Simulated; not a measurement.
# The substitutional impurity Te_N in GaN (F-43m) at charge −1, part 2 of 2

How does the lattice of GaN (F-43m) respond to Te_N at charge −1, and which states lie at the filling edge? The model is a cell of 54 host atoms with 1 N taken out and 1 Te put in.

Plane-wave PAW DFT, r2SCAN; relaxation and single points of a defect supercell at fixed charge in a uniform background.

So far: Starting point; Geometry, r2SCAN.

## (3) Single point on the relaxed structure

Level of this step: plane-wave PAW DFT, r2SCAN; single point of a charged defect supercell on the structure relaxed with r2SCAN; PAW set soft_1.

This run also reports how far each state near the gap is spread, and the spin density at the nuclei.

Input file qm1_M2.point/input.yaml:

```yaml
crystal:
  checkpoint: "../qm1_M2.relax.run"
  host: checkpoint
total_charge: -1
basis:
  ecutwfc: 500
  xc_grid: 2
hamiltonian:
  xc: r2scan
  pseudopotentials: { kind: paw, paw: { folder: soft_1 } }
kpoints:
  mp_grid: { grid: [2, 2, 2], shift: [0.5, 0.5, 0.5] }
magnetization:
  spin_polarized: true
  initial_magnetization: 2
  spin_locking: { lock_magnetization: hard }
scf:
  occupations: { method: fixed }
  max_iter: 100
output:
  forces: true
  eigenvalues: true
  charged_corrections:
    epsilon: 6.0
    static_epsilon: 10.56
    defect_position: [0.416667, 0.416667, 0.416667]
  eigenstates: { localisation: true }
  populations: true
  efg: {}
checkpoint:
  read: "../qm1_M2.relax.run"
  write: "../qm1_M2.point.run"
  compress: false
  write_wavefunctions: false
  write_every: 100000
```

Launch:

```
$ dft run input.yaml --threads 4 --pin off --max-ram 15073MiB --backend cpu --events-out ev --progress --plain --runs-dir out
```

Numbers of over 12 decimals in the logs are rounded to 6 here.

The log of the run:

```text
[...]
crystal.checkpoint: the structure is that of <dir>, a `relax` run, at its step 9: its result, under r2scan at a charge of -1 e; 54 atoms read, 0 with a starting moment; crystal.structure_sha256 for this input is
Te: output.efg is read without spin–orbit coupling, which moves field gradients at and beside such atoms by some per cent and up to a factor of two; PAW files take it under magnetization.noncollinear and magnetization.spin_orbit
[...]
Crystal: 54 atoms, lattice volume = 614.353 Å³
Basis set: ecut = 500 eV, 15593 PW (Γ), exchange–correlation on 144×144×144 points (8 copies of the dense FFT grid, shifted against one another)
Bands: 304, of which v1, the nominal top of the filled ones, is band 249 counted from 1 (248 counted from 0)
Symmetry: 1 space group operations
[...]
k-points: 4 of 8 (time reversal used)
[...]
Stability of the state it starts from, as read at its close in the collinear treatment: not read, because the mixer in use, unlike msr1, does not test its closes by its own steps (another_mixer); its run was given moments
Starting moments: Σ|m| = 2 μB on 54 of 54 sites; this step starts from the density that it was given
[...]
SCF iter   1: F=—  HF=-119351.271655 eV  |F-HF|=—  |Δ(HF+E_count)|=         —  Δρ=6.72e-7 (↑6.32e-7 ↓6.72e-7)  dr2=1.00e-8  dr2_τ=4.15e-11  dr2_m=1.85e-11  M=2.000 μB ∫|m|=2.164 μB  β_m=1.20  ethr=6.38e-12  ⟨swp⟩=3.5  Hψ=6002  notcnv=0
[...]
SCF iter   2: F=-119351.271655 eV  HF=-119351.271655 eV  |F-HF|=3.06e-9  |Δ(HF+E_count)|=   2.68e-9  Δρ=4.79e-7 (↑4.79e-7 ↓4.79e-7)  dr2=5.89e-9  dr2_τ=2.33e-11  dr2_m=1.67e-12  M=2.000 μB ∫|m|=2.164 μB  ethr=2.01e-12  ⟨swp⟩=2.0  Hψ=4456  notcnv=0
SCF 1 converged in 2 iterations: F = -119351.271655 eV  dr2 = 5.89e-9
[...]
this state was not tested for a lower state beside it, because the mixer in use, unlike msr1, does not test its closes by its own steps (another_mixer; see scf.mixing.algorithm and scf.lower_state_search)
SCF converged after 2 iterations
Magnetization: 2.0000 μB (250.0000 up, 248.0000 down)
Absolute magnetization: 2.1743 μB (∫|ρ↑−ρ↓|, with the PAW one-centre terms)
[...]
Per-site moments (μB) at R_I (Å): [(0.00188306, 0.796582), (0.042028, 0.795038), (0.00371167, 0.781437), [... 51 left out ...]
Free energy (F): -119351.271655 eV
[...]
Internal energy: -119351.271655 eV  (E = F + TS)
E sigma→0 (E₀):  -119351.271655 eV
Fermi energy:    12.935266 (↑ 13.111842, ↓ 10.493677) eV
[...]
--- Forces (eV/Å), atoms counted from 1 ---
  atom   1  Ga     0.00215720     0.00034198    -0.00150151
  atom   2  N     -0.00124651    -0.00064813     0.00374920
  [... 13 atoms left out ...]
  atom  16  N     -0.00029734    -0.00083456    -0.00179738
  [... 10 atoms left out ...]
  atom  27  Ga     0.00013757     0.00281559     0.00221627
  atom  28  Te    -0.00365748    -0.00027404     0.00121643
  atom  29  Ga    -0.00212223    -0.00065128     0.00119165
  [... 2 atoms left out ...]
  atom  32  N     -0.00211416    -0.00242102     0.00187472
  atom  33  Ga    -0.00121193    -0.00017936    -0.00165558
  atom  34  N      0.00308575     0.00028536     0.00261739
  [... 5 atoms left out ...]
  atom  40  N     -0.00145365     0.00046284    -0.00186652
  [... 3 atoms left out ...]
  atom  44  N     -0.00146660    -0.00163000     0.00055092
  atom  45  Ga    -0.00076289    -0.00265982    -0.00019239
  [... 9 atoms left out ...]
  max |Σ_I F_I| component: 5.84e-3 eV/Å
--- PAW observables at the nuclei: V_zz in 10²¹ V/m², potentials from the cell's mean, atoms counted from 1 ---
  [... 30 lines on atoms farther from the defect left out ...]
  atom  16  N  V_zz =    -2.066866   η = 0.7083   by run symmetry: allowed
            electrostatic potential = -518.585049 V   contact ρ = 1412.372343 e/Å³   contact ρ_s (e/Å³): all electrons +0.233925, valence +0.235334
  [... 20 lines on atoms farther from the defect left out ...]
  atom  27  Ga V_zz =    -1.397719   η = 0.8760   by run symmetry: allowed
[...]
atom  28  Te V_zz =    -6.314116   η = 0.4393   by run symmetry: allowed
[...]
atom  29  Ga V_zz =    -1.371630   η = 0.9418   by run symmetry: allowed
[...]
atom  32  N  V_zz =    -2.053938   η = 0.7315   by run symmetry: allowed
[...]
atom  33  Ga V_zz =    +6.821809   η = 0.1762   by run symmetry: allowed
[...]
atom  34  N  V_zz =    -1.985415   η = 0.7882   by run symmetry: allowed
[...]
atom  40  N  V_zz =    -2.064747   η = 0.7084   by run symmetry: allowed
[...]
atom  44  N  V_zz =    -2.052759   η = 0.7319   by run symmetry: allowed
[...]
atom  45  Ga V_zz =    +6.817485   η = 0.1735   by run symmetry: allowed
[...]
--- Charged-cell corrections in eV (Makov–Payne, q = -1.000 e, ε = 6.000 of the electrons, 10.560 with the ions) ---
[...]
E_corr1          = +0.407697  (monopole, q²α_M/2εL)
  F Makov-Payne    = n/a  (the rows are of the electrons' constant alone; dft place-levels tells what screens the charge)
[...]
--- Band table (eV; the first three rows and the last of 8) ---
[...]
[... further k-points left out ...]
--- Löwdin populations: 54 sites ---
  site symbol       q [e]    m [muB]
     0     Ga     12.1824     0.0089
     1      N      5.8215     0.0545
  [... 13 atoms left out ...]
    15      N      5.8243     0.0116
  [... 10 atoms left out ...]
    26     Ga     12.5017     0.2357
    27     Te     15.5920    -0.0042
    28     Ga     12.5012     0.2342
  [... 2 atoms left out ...]
    31      N      5.8191     0.0075
    32     Ga     12.4018     0.0082
    33      N      5.8187     0.0069
  [... 5 atoms left out ...]
    39      N      5.8243     0.0116
  [... 3 atoms left out ...]
    43      N      5.8191     0.0075
    44     Ga     12.4018     0.0082
  [... 9 atoms left out ...]
  spilling = 0.001885 (of n_electrons = 498.000000)
```

Elapsed: 2.2 min, on 4 threads of Arm Neoverse V1, shared host; peak memory 4.9 GiB; 8 min of CPU time.

From eigenstates.tsv, first k-point; energies on the run's zero. The participation number counts the atoms that a state is spread over, of 54; bands count from 0.

```csv
spin,band,energy (eV),occupation,participation,largest share on,share
down,242,9.383,1.00,28.2,N26,0.09
down,243,9.668,1.00,28.8,N6,0.05
down,244,9.694,1.00,29.5,N6,0.05
down,245,10.036,1.00,8.6,Te28,0.27
down,246,10.355,1.00,12.1,Te28,0.21
down,247,10.494,1.00,9.0,Te28,0.25
down,248,12.759,0.00,51.2,Ga27,0.03
down,249,13.902,0.00,27.3,Ga27,0.11
down,250,14.154,0.00,34.6,Ga29,0.09
down,251,14.424,0.00,36.0,Ga33,0.07
down,252,14.458,0.00,47.5,Ga45,0.04
up,244,9.645,1.00,29.0,N14,0.05
up,245,9.972,1.00,8.6,Te28,0.27
up,246,10.317,1.00,11.5,Te28,0.21
up,247,10.433,1.00,9.0,Te28,0.24
up,248,12.229,1.00,32.5,Ga27,0.08
up,249,12.842,1.00,19.8,Ga27,0.12
up,250,13.553,0.00,46.7,Ga29,0.05
up,251,14.363,0.00,45.5,Ga33,0.05
up,252,14.372,0.00,35.6,Ga45,0.07
up,253,14.764,0.00,43.8,Ga51,0.05
up,254,14.853,0.00,46.6,Ga5,0.04
```

Under r2SCAN at the first k-point of a 2×2×2 shifted mesh, the highest filled state is spin up, spread over 20 of 54 atoms, and the lowest empty one, 0.08 eV below it, is spin down, spread over 51 of 54 atoms.

Valence electrons by atom (Löwdin), nearest atoms first, with the excess over far atoms of the same element, which can also hold differences between inequivalent host sites (the log counts sites from 0):

```csv
atom,distance from the centre (Å),electrons,excess
Te28,0.16,15.592,-
Ga33,2.30,12.402,0.207
Ga45,2.30,12.402,0.207
Ga29,2.55,12.501,0.307
Ga27,2.56,12.502,0.307
N16,3.24,5.824,0.005
N40,3.24,5.824,0.005
N34,3.25,5.819,-0.001
```

The largest moments in the atoms' spheres: N20 0.08, N8 0.08, N10 0.07, N22 0.07, N24 0.07, N12 0.07 μB.

Isotropic hyperfine couplings from the contact spin densities (Fermi contact term with core polarisation, no dipolar part), the largest:

```csv
atom,isotope,distance from the centre (Å),contact spin density (e/Å³),A (MHz)
Ga27,69Ga,2.56,6.76,538.9
Ga29,69Ga,2.55,6.67,531.9
Ga17,69Ga,3.74,0.454,36.2
Ga41,69Ga,3.74,0.454,36.2
Ga15,69Ga,3.74,0.440,35.1
Ga39,69Ga,3.74,0.440,35.1
Ga35,69Ga,3.74,0.438,34.9
Ga47,69Ga,3.74,0.438,34.9
Ga23,69Ga,3.74,0.428,34.1
Ga11,69Ga,3.74,0.428,34.1
```

From the caveats of place-levels on the r2SCAN run of this state at a 2×2×2 shifted mesh, each cut to its opening words:

- charge −1 (2 μB): it parts from the run at its places by a charge that spreads by about 2.2 Å along one vector (1.3 Å or more is wide), by its potential at epsilon 6, taken for [...]
- charge −1 (2 μB): its alignment with the host at atomic sites is doubtful: the mean over the far sites moves by +0.1495 eV from their farther parts to their nearer, more than [...]
- charge −1 (2 μB): its moments are held at its close (magnetization.spin_locking), by a field of 0.042 eV a Bohr magneton, and its energy and levels are of the state that this [...]
- charge −1 (2 μB): flagged: stability check not made

## (4) What came out

| Property | Result |
| --- | --- |
| charge | −1 |
| total moment | 2.00 μB, locked in the input |
| energy over the lowest state of this charge, uncorrected | 0.31 eV |
| energy gained in the first finished relaxation of this state as set up | 14.01 eV, from the randomly displaced start |
| largest displacement from the ideal sites | 0.61 Å |
| neighbours of Te28 | Ga 2.40, Ga 2.40, Ga 2.47, Ga 2.47, N 3.16, N 3.16, N 3.16, N 3.16 Å |
| move of Te28 off its site | 0.16 Å |
| highest filled state at the first k-point | spin up, spread over 20 of 54 atoms |
| lowest empty state at the first k-point | 0.08 eV below it, spin down, spread over 51 of 54 atoms |

**Reading.** At charge −1 the cell relaxes by 14.01 eV from its start (a figure that depends in part on that start) in its first finished relaxation; after the last one (r2SCAN) atoms stand up to 0.61 Å from the ideal sites; at the first k-point the highest filled state is spread over 20 of 54 atoms and the lowest empty one lies 0.08 eV below it. place-levels (r2SCAN) holds charge −1 at 0 μB (lowest) and 2 μB (0.32 eV over the lowest), and puts (0/−1) at 2.96 eV (with band filling) above the valence top, with a gap of 2.17 eV. Another run of this charge, with another spin or start, lies 0.31 eV lower under r2SCAN at a 2×2×2 shifted mesh, so this is not the ground state. The energy fell by 14.012 eV from the randomly displaced start; against the sites as typed, Ga27 ends farthest off, by 0.61 Å. Under r2SCAN the spin or a carrier reads as spread out; as far as it is, those hyperfine couplings shrink as the cell grows and aren't those of a centre alone. Limits: r2SCAN makes the gap too small and tends to spread out bound carriers; spin–orbit coupling, which can matter with heavy atoms, is left out.

[Logs are printed without paths, hosts, clocks, repeated set-up lines and the standing remarks that a program may print on its own settings, such as how far it seeks lower states.]

[Hosts, paths, dates, database ids (printed as entryN), source tags and the programs' standing remarks are cut or masked in the printed files.]

[A defect's name tells the site on which it was built; relaxed atoms can leave that site.]

[For some hosts the program warned that the k-mesh of the response run may be too coarse for force constants and the static dielectric constant; such warnings are not shown here.]
